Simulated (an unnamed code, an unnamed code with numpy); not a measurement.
# TlCl: Seebeck coefficient, 600 K against p-type doping, fitted and tested on a withheld row

The database entry behind the starting cell differs from later determinations by our own check (0.1 to 0.3 % short, probably kX units), so it need not match the best structure at ambient conditions.

System: TlCl, 1 Tl and 1 Cl in the cell, space group Pm-3m. Cell as run: a = 3.693, b = 3.693, c = 3.693 Å, angles 90.0, 90.0, 90.0°, 2 atoms. From the study “Band extrema and thermoelectric coefficients of TlCl”.

Method: DFT LDA, scalar-relativistic, plane waves, norm-conserving pseudopotentials (unnamed code). Settings shared by all rows: cutoff 843.553 eV. Semilocal functionals usually give gaps that are too small, and light masses that are too light along with them. Spin–orbit coupling is left out, which can shift and split bands of the heavier elements.

Boltzmann transport in rigid bands with a constant relaxation time, without phonon drag. Mean of the diagonal.

Results; the value marked ? is withheld:

```
p-type doping (cm⁻³)  Seebeck coefficient, 600 K (μV/K)
            1.000e17                              750.1
            1.000e18                              551.8
            3.000e18                                  ?
            1.000e19                              355.2
            3.000e19                              264.3
            1.000e20                              172.6
            3.000e20                              105.8
            1.000e21                               69.4
```

Q: Choose a law, fit it, and give the withheld Seebeck coefficient, 600 K (p-type doping = 3.000e18 cm⁻³).

**Law.** For a non-degenerate semiconductor the Seebeck coefficient moves by (k/e) ln 10 = 198 μV/K for each decade of carriers, a straight line in log10 n. Only rows with |S| over 200 μV/K (a picked bound, near the onset of degeneracy) and past any maximum of |S| are used. In symbols, S = c0 + c1 log10 n, with Seebeck coefficient, 600 K in μV/K.

**Fit.** Least squares on 4 rows: the means are 18.3693 for log10 n and 480.35 for the value; the sums about the means are Sxx = 3.63615 and Sxy = -714.006. So c1 = Sxy/Sxx = -196.363 and c0 = 480.35 − c1 × 18.3693 = 4087.4.

```
p-type doping (cm⁻³)  log10 n  computed     fit  computed − fit
            1.000e17       17     750.1  749.23            0.87
            1.000e18       18     551.8  552.87           -1.07
            1.000e19       19     355.2  356.50           -1.30
            3.000e19   19.477     264.3  262.84            1.46
```

The slope is -196 μV/K a decade, 99 % of the non-degenerate 198.

**Prediction.** At p-type doping = 3.000e18 cm⁻³, log10 n = 18.477, so the law predicts 459.20 μV/K. The computed value is 457.6 μV/K, 1.60 below the prediction (0.3 % of it). The row lies between fitted rows, so this is an interpolation. The miss is 1.3 times the rms residual of the fit, 1.20.

Measured cost of this study's runs, whether or not they are used above (unnamed code, LDA, TlCl, 2 atoms, cutoff 843.6 eV), all on 4 threads of AMD EPYC (Zen 3), shared host:

| run | k-mesh | dense mesh | runs | wall time |
| --- | --- | --- | --- | --- |
| SCF | 6×6×6 | – | 1 | 3.7 s |
| cell relaxation | 8×8×8 | – | 3 | 11 to 29 s each |
| SCF, dense-mesh levels and bands, from a saved state | 8×8×8 | 14×14×14 | 1 | 15 s |
| SCF and states at listed k-points, from a saved state | 8×8×8 | – | 1 | 17 s |

Each time is that of one step. Some steps read the files of earlier runs, which need not all be listed here.

[Launcher and loader lines and one remark on files are left out of these logs.]

[Logs are printed without paths, hosts, clocks, repeated set-up lines and the standing remarks that a program may print on its own settings, such as how far it seeks lower states.]

[Hosts, paths, dates, database ids (printed as entryN), source tags and the programs' standing remarks are cut or masked in the printed files.]
